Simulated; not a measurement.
## Optical spectrum of SrCl2, level by level

Settings are changed, step by step, from a base run on SrCl2.

Calculated with an electronic-structure code; DFT, PBE, plane-wave PAW, default files, scalar-relativistic, independent-particle optical response without local fields.

In doubt: masses and optical values from hybrid runs of this build are listed as unsure, which bears on optical spectra.

## (1) The starting structure

Symmetry: Fm-3m, No. 225, cubic system. The conventional cell has a = 6.977 Å, b = 6.977 Å, c = 6.977 Å, α = 90.00°, β = 90.00°, γ = 90.00°. Nearest to Sr lie 8 Cl at 3.02 Å. Nearest to Cl lie 4 Sr at 3.02 Å. Farther neighbours and most contacts between anions are not listed.

## (2) Spectrum

The spectrum is a sum over vertical transitions between filled and empty bands at the fixed density, so many empty bands are needed.

Contents of input.yaml:

```yaml
crystal:
  lattice:
    - [0.0, 3.48835, 3.48835]
    - [3.48835, 0.0, 3.48835]
    - [3.48835, 3.48835, 0.0]
  atoms:
    - { symbol: Sr, position: [0.0, 0.0, 0.0] }
    - { symbol: Cl, position: [0.75, 0.75, 0.75] }
    - { symbol: Cl, position: [0.25, 0.25, 0.25] }
kpoints:
  mp_grid: { grid: [6, 6, 6] }
scf:
  occupations: { method: fixed }
hamiltonian:
  xc: pbe
  pseudopotentials: { kind: paw }
output:
  optics:
    e_range: [0, 20]
    de: 0.05
    sigma: 0.1
    nscf_kmesh: { grid: [6, 6, 6] }
    bands: { spectra_wanted_up_to: 20 }
```

The run is started by

```
dft run input.yaml --threads 4 --pin off --max-ram 8192MiB --backend cpu --events-out ev --progress --plain --runs-dir out
```

Numbers of over 12 decimals in the logs are rounded to 6 here.

What it wrote:

```text
[...]
Crystal: 3 atoms, lattice volume = 84.897 Å³
Basis set: ecut = 420 eV, 1639 PW (Γ)
Bands: 16, of which v1, the nominal top of the filled ones, is band 12 counted from 1 (11 counted from 0)
[...]
Space group: Fm-3m (ITA 225), of the structure as read, at distance tolerance 4.4e-5 Å
k-points: 16 of 216
[...]
preconditioner: auto → none  [insulator: Δε(μ)=5.343 eV  Ē_g=14.081 eV  n_scr=14 (ndim 8)  ℏωp=18.9 eV  f_vac=0.093  ε∞_Penn≈2.8]
[...]
SCF 1 converged in 9 iterations: F = -5710.724833 eV  dr2 = 3.68e-12
[...]
SCF converged after 9 iterations
Free energy (F): -5710.724833 eV
[...]
Fermi energy:    3.098774 eV
[...]
(head of the table of spectra)
# eps_inf(xx yy zz) = 3.214166 3.214166 3.214166
# eps_inf_bands = all
# eps_inf_summed_bands(xx yy zz) = 3.204757 3.204757 3.204757
# eps_inf_completed(xx yy zz) = 3.214166 3.214166 3.214166
# k_sum = mesh_cells
# eps2_relative_error = 0.0019
# eps_inf_relative_error = 0.0040
# f_sum_n_eff(xx yy zz) = 20.141955 20.141955 20.141955 of n_electrons = 24.000000
# f_sum_n_eff_momentum_only(xx yy zz) = 25.734041 25.734041 25.734041
# n_bands = 51
# n_bands_set_by = photon_energy
# valid_up_to_ev = 29.246823
# evaluated_top_ev = 65.400000
# all_electron_strengths = true
# band_completion = completed
# lanczos_steps = 5
# wanted_up_to_ev = 20.000000
# change_inside_cells = 0.0001 (estimated)
```

It took 3.3 s on 4 threads of Intel Xeon Platinum 8559C (Emerald Rapids), shared host; peak memory 0.71 GiB; 12 s of CPU time.

Numbers from this step:

| Property | Result |
| --- | --- |
| electronic dielectric constant ε∞, mean over x, y and z (by symmetry where fewer were run) | 3.214 |
| absorption onset, first axis (α over 10⁴ cm⁻¹, or the direct gap if that lies higher) | 5.676 eV |
| main peak of Im epsilon, first axis | 7.593 eV |
| centre of weight of the strongest loss peak in the window | 17.18 eV |
| least direct gap on the mesh | 5.508 eV |
| bands summed | 51 |
| spectra valid up to | 29.25 eV |
| program's estimate of the k-sum error in Im epsilon | 0.19 % |
| electrons in the f-sum | 20.14 |

The Im ε, any direction has structure finer than the step of the table below, so its rows give means over 0.5 eV, whole bins alone (the curve runs from 0 to 20 eV). Peaks (eV: height): 7.60: 9.29, 9.55: 5.24, 12.55: 2.72.

The Im ε, any direction by photon energy; means over each step:

```
photon energy (eV)  Im ε, any direction
               5.0                    0
               5.5               0.0268
               6.0                0.496
               6.5                 1.61
               7.0                 2.93
               7.5                 7.82
               8.0                 6.38
               8.5                 4.71
               9.0                 3.05
               9.5                 4.48
              10.0                 3.00
              10.5                 1.73
              11.0                 1.84
              11.5                 2.58
              12.0                 2.31
              12.5                 2.59
              13.0                 2.22
              13.5                 1.70
              14.0                 1.91
              14.5                 1.86
              15.0                 1.84
              15.5                 1.31
              16.0                 1.08
              16.5                0.706
              17.0                0.588
              17.5                0.670
              18.0                0.490
              18.5                0.406
              19.0                0.437
              19.5                0.410
```

## (3) Base functional on a coarse mesh, 6×6×6

To tell the functional's effect from that of the sum over k, the base functional is repeated as a sum at the points of a coarse mesh.

input.yaml, the sections that differ from step 2:

```yaml
kpoints:
  mp_grid: { grid: [4, 4, 4] }
scf:
  occupations: { method: fixed }
  n_extra_bands: 14
output:
  optics:
    e_range: [0, 12]
    de: 0.05
    sigma: 0.2
    nscf_kmesh: { grid: [6, 6, 6] }
    kdotp_interpolation: "off"
    bands: scf
# crystal, hamiltonian: as in step 2
```

What it wrote:

```text
[...]
Crystal: 3 atoms, lattice volume = 84.897 Å³
Basis set: ecut = 420 eV, 1639 PW (Γ)
Bands: 26, of which v1, the nominal top of the filled ones, is band 12 counted from 1 (11 counted from 0)
[...]
k-points: 8 of 64
[...]
SCF 1 converged in 9 iterations: F = -5710.724770 eV  dr2 = 1.34e-12
[...]
SCF converged after 9 iterations
Free energy (F): -5710.724770 eV
[...]
Fermi energy:    3.098832 eV
[...]
(head of the table of spectra)
# eps_inf(xx yy zz) = 3.090518 3.090518 3.090518
# eps_inf_bands = summed_by_request
# eps_inf_summed_bands(xx yy zz) = 3.090518 3.090518 3.090518
# k_sum = mesh_points (output.optics.kdotp_interpolation: off)
# eps_inf_relative_error = 0.0106
# f_sum_n_eff(xx yy zz) = 16.954351 16.954351 16.954351 of n_electrons = 24.000000
# f_sum_n_eff_momentum_only(xx yy zz) = 20.727310 20.727310 20.727310
# n_bands = 26
# valid_up_to_ev = 13.214130
# evaluated_top_ev = 50.400000
# all_electron_strengths = true
```

It took 1 s on 4 threads; peak memory 0.38 GiB.

Read-outs, printed or worked out from the files:

- electronic dielectric constant ε∞, mean over x, y and z (by symmetry where fewer were run): 3.091
- bands summed: 26
- spectra valid up to: 13.21 eV
- electrons in the f-sum: 16.95

The sum runs over mesh points 0.26 Å⁻¹ apart with no interpolation, so peaks are partly noise of the mesh and static values carry its error.

The runs together. Im ε against photon energy; read off at these points:

```
photon energy (eV)  base run  base functional on a coarse mesh, 6×6×6
               5.0         0                                        0
               6.0     0.479                                    0.171
               7.0      2.45                                     2.21
               7.6      9.29                                     9.54
               8.0      6.34                                     5.09
               9.0      2.97                                     3.02
               9.6      5.13                                     4.62
              10.0      2.83                                     3.02
              11.0      1.85                                     1.55
              12.0      2.19                                     2.23
              12.6      2.71                                        -
              13.0      2.22                                        -
              14.0      2.03                                        -
              15.0      1.99                                        -
              16.0      1.01                                        -
              17.0     0.561                                        -
              18.0     0.486                                        -
              19.0     0.433                                        -
              20.0     0.451                                        -
```

ε∞ goes from 3.21 to 3.09 and the least direct gap stays at 5.51 eV, in 31 % of the base run's time. The lines are 0.2 eV wide here and 0.1 eV there, which moves peaks by itself. This run lacks the estimate for the higher bands; the summed bands alone gave 3.20 in the other.

## (4) Hybrid HSE06

A hybrid functional mixes in exact exchange, which opens the gap towards quasiparticle values at a higher cost.

This step: DFT, HSE06, plane-wave PAW, default files, scalar-relativistic, independent-particle optical response without local fields.

input.yaml, as its differences from that of step 3:

```diff
@@ -15,3 +15,3 @@
 hamiltonian:
-  xc: pbe
+  xc: hse06
   pseudopotentials: { kind: paw }
@@ -23,3 +23,2 @@
     nscf_kmesh: { grid: [6, 6, 6] }
-    kdotp_interpolation: "off"
     bands: scf
```

What it wrote:

```text
[...]
Crystal: 3 atoms, lattice volume = 84.897 Å³
Basis set: ecut = 420 eV, 1639 PW (Γ)
Bands: 26, of which v1, the nominal top of the filled ones, is band 12 counted from 1 (11 counted from 0)
[...]
k-points: 8 of 64
[...]
SCF 3 converged in 7 iterations: F = -5714.929758 eV  dr2 = 4.92e-12
[...]
SCF 4 converged in 2 iterations: F = -5714.929758 eV  dr2 = 4.91e-12
[...]
Free energy (F): -5714.929758 eV
[...]
Fermi energy:    2.176519 eV
[...]
(head of the table of spectra)
# eps_inf(xx yy zz) = 2.693062 2.693062 2.693062
# eps_inf_bands = summed_by_request
# eps_inf_summed_bands(xx yy zz) = 2.693062 2.693062 2.693062
# k_sum = mesh_points (a hybrid's exchange is known at the k-points alone)
# f_sum_n_eff(xx yy zz) = 18.656558 18.656558 18.656558 of n_electrons = 24.000000
# f_sum_n_eff_momentum_only(xx yy zz) = 18.116179 18.116179 18.116179
# n_bands = 26
# valid_up_to_ev = 11.818037
# loss_band_truncation_warned_of = loss_summed_bands_xx loss_summed_bands_yy loss_summed_bands_zz
# evaluated_top_ev = 54.300000
# all_electron_strengths = true
```

Run time: 1.7 min. Hardware: 4 threads; peak memory 0.98 GiB; 6.3 min of CPU time.

Numbers from this step:

```
electronic dielectric constant ε∞, mean over x, y and z (by symmetry where fewer were run) : 2.693
least direct gap on the mesh                                                               : 6.825 eV
spectra valid up to                                                                        : 11.82 eV
electrons in the f-sum                                                                     : 18.66
```

The sum runs over mesh points 0.26 Å⁻¹ apart with no interpolation, so peaks are partly noise of the mesh and static values carry its error.

The runs together. The Im ε by photon energy; read off at these points:

```
photon energy (eV)  yardstick  hybrid HSE06
              5.00          0             0
              5.50     0.0854             0
              6.00      0.171             0
              6.50       1.63        4.2e-4
              7.00       2.21         0.153
              7.50       8.47         0.596
              7.65       9.66          1.31
              8.00       5.09          1.02
              8.30       5.97          1.85
              8.50       5.28          2.27
              9.00       3.02          7.15
              9.15       3.56          8.64
              9.50       4.51          4.34
              9.60       4.62          4.17
             10.00       3.02          5.01
             10.50       1.65          2.01
             11.00       1.55          3.80
             11.15       2.48          3.96
             11.25       2.96          3.88
             11.50       2.24          3.59
             12.00       2.23             -
```

Against “base functional on a coarse mesh, 6×6×6”: ε∞ goes from 3.09 to 2.69 and the least direct gap goes from 5.51 to 6.83 eV, at 100 times that run's time.

## (5) Functional LDA

The cell stays as it is, so only the potential changes with the functional.

This step: DFT, LDA, plane-wave PAW, default files, scalar-relativistic, independent-particle optical response without local fields.

Contents of input.yaml:

```yaml
crystal:
  lattice:
    - [0.0, 3.48835, 3.48835]
    - [3.48835, 0.0, 3.48835]
    - [3.48835, 3.48835, 0.0]
  atoms:
    - { symbol: Sr, position: [0.0, 0.0, 0.0] }
    - { symbol: Cl, position: [0.75, 0.75, 0.75] }
    - { symbol: Cl, position: [0.25, 0.25, 0.25] }
kpoints:
  mp_grid: { grid: [6, 6, 6] }
scf:
  occupations: { method: fixed }
hamiltonian:
  xc: lda
  pseudopotentials: { kind: paw }
output:
  optics:
    e_range: [0, 20]
    de: 0.05
    sigma: 0.1
    nscf_kmesh: { grid: [6, 6, 6] }
    bands: { spectra_wanted_up_to: 20 }
```

What it wrote:

```text
[...]
Crystal: 3 atoms, lattice volume = 84.897 Å³
Basis set: ecut = 420 eV, 1639 PW (Γ)
Bands: 16, of which v1, the nominal top of the filled ones, is band 12 counted from 1 (11 counted from 0)
[...]
k-points: 16 of 216
[...]
SCF 1 converged in 7 iterations: F = -5540.034587 eV  dr2 = 6.65e-12
[...]
SCF converged after 7 iterations
Free energy (F): -5540.034587 eV
[...]
Fermi energy:    2.854566 eV
[...]
(head of the table of spectra)
# eps_inf(xx yy zz) = 3.363773 3.363773 3.363773
# eps_inf_bands = all
# eps_inf_summed_bands(xx yy zz) = 3.354354 3.354354 3.354354
# eps_inf_completed(xx yy zz) = 3.363773 3.363773 3.363773
# k_sum = mesh_cells
# eps2_relative_error = 0.0029
# eps_inf_relative_error = 0.0040
# f_sum_n_eff(xx yy zz) = 20.102205 20.102205 20.102205 of n_electrons = 24.000000
# f_sum_n_eff_momentum_only(xx yy zz) = 25.822678 25.822678 25.822678
# n_bands = 51
# n_bands_set_by = photon_energy
# valid_up_to_ev = 28.909231
# evaluated_top_ev = 65.000000
# all_electron_strengths = true
# band_completion = completed
# lanczos_steps = 5
# wanted_up_to_ev = 20.000000
# change_inside_cells = 0.0001 (estimated)
```

Wall time 3.6 s (4 threads); peak memory 0.71 GiB; 12 s of CPU time.

Read-outs, printed or worked out from the files:

| Quantity | Value |
| --- | --- |
| electronic dielectric constant ε∞, mean over x, y and z (by symmetry where fewer were run) | 3.364 |
| absorption onset, first axis (α over 10⁴ cm⁻¹, or the direct gap if that lies higher) | 5.224 eV |
| main peak of Im epsilon, first axis | 7.330 eV |
| centre of weight of the strongest loss peak in the window | 16.87 eV |
| least direct gap on the mesh | 5.156 eV |
| bands summed | 51 |
| spectra valid up to | 28.91 eV |
| program's estimate of the k-sum error in Im epsilon | 0.29 % |
| electrons in the f-sum | 20.10 |

The Im ε has structure finer than the step of the table below, so its rows give means over 1 eV, whole bins alone (the curve runs from 0 to 20 eV). Peaks (eV: height): base run 7.6: 9.29, 9.6: 5.24, 12.6: 2.72; functional LDA 7.3: 9.60, 9.3: 5.02.

The runs together. The Im ε by photon energy; means over each step:

```
photon energy (eV)  base run  functional LDA
                 4         0               0
                 5    1.8e-5          0.0789
                 6     0.590            1.25
                 7      3.63            5.73
                 8      6.83            5.72
                 9      3.49            3.76
                10      3.18            2.75
                11      1.94            2.19
                12      2.45            2.35
                13      2.22            1.91
                14      1.80            1.81
                15      1.69            1.53
                16      1.10           0.991
                17     0.616           0.585
                18     0.501           0.512
                19     0.422           0.431
```

ε∞ goes from 3.21 to 3.36, the least direct gap goes from 5.51 to 5.16 eV, the onset goes from 5.68 to 5.22 eV and the main peak goes from 7.59 to 7.33 eV, at about the same cost.

## (6) Functional r2SCAN

The geometry of step 2 again, with the functional and the cutoff changed.

One rung up from the GGA: a meta-GGA.

This step: DFT, r2SCAN, plane-wave PAW, default files, scalar-relativistic, independent-particle optical response without local fields.

input.yaml, as its differences from that of step 5:

```diff
@@ -14,3 +14,3 @@
 hamiltonian:
-  xc: lda
+  xc: r2scan
   pseudopotentials: { kind: paw }
```

Total energies of two functionals don't compare. The cutoff isn't typed and follows the default for these files.

What it wrote:

```text
[...]
Crystal: 3 atoms, lattice volume = 84.897 Å³
Basis set: ecut = 500 eV, 2109 PW (Γ), exchange–correlation on 144×144×144 points (64 copies of the dense FFT grid, shifted against one another)
Bands: 16, of which v1, the nominal top of the filled ones, is band 12 counted from 1 (11 counted from 0)
[...]
k-points: 16 of 216
[...]
SCF 1 converged in 8 iterations: F = -5730.715338 eV  dr2 = 2.52e-12
[...]
SCF converged after 8 iterations
Free energy (F): -5730.715338 eV
[...]
Fermi energy:    2.725903 eV
[...]
(head of the table of spectra)
# eps_inf(xx yy zz) = 2.992600 2.992600 2.992600
# eps_inf_bands = all
# eps_inf_summed_bands(xx yy zz) = 2.983304 2.983304 2.983304
# eps_inf_completed(xx yy zz) = 2.992600 2.992600 2.992600
# k_sum = mesh_cells
# eps2_relative_error = 0.0017
# eps_inf_relative_error = 0.0041
# f_sum_n_eff(xx yy zz) = 21.146181 21.146181 21.146181 of n_electrons = 24.000000
# f_sum_n_eff_momentum_only(xx yy zz) = 24.492798 24.492798 24.492798
# n_bands = 51
# n_bands_set_by = photon_energy
# valid_up_to_ev = 30.648889
# evaluated_top_ev = 67.900000
# all_electron_strengths = true
# band_completion = completed
# lanczos_steps = 5
# wanted_up_to_ev = 20.000000
# change_inside_cells = 0.0001 (estimated)
```

Wall time 5.7 s (4 threads); peak memory 0.88 GiB; 21 s of CPU time.

This step gave:

- electronic dielectric constant ε∞, mean over x, y and z (by symmetry where fewer were run): 2.993
- absorption onset, first axis (α over 10⁴ cm⁻¹, or the direct gap if that lies higher): 6.309 eV
- main peak of Im epsilon, first axis: 8.210 eV
- least direct gap on the mesh: 5.990 eV
- spectra valid up to: 30.65 eV
- program's estimate of the k-sum error in Im epsilon: 0.17 %
- electrons in the f-sum: 21.15

(Continued in part 2 of 2.)

[Logs are printed without paths, hosts, clocks, repeated set-up lines and the standing remarks that a program may print on its own settings, such as how far it seeks lower states.]

[Hosts, paths, dates, database ids (printed as entryN), source tags and the programs' standing remarks are cut or masked in the printed files.]
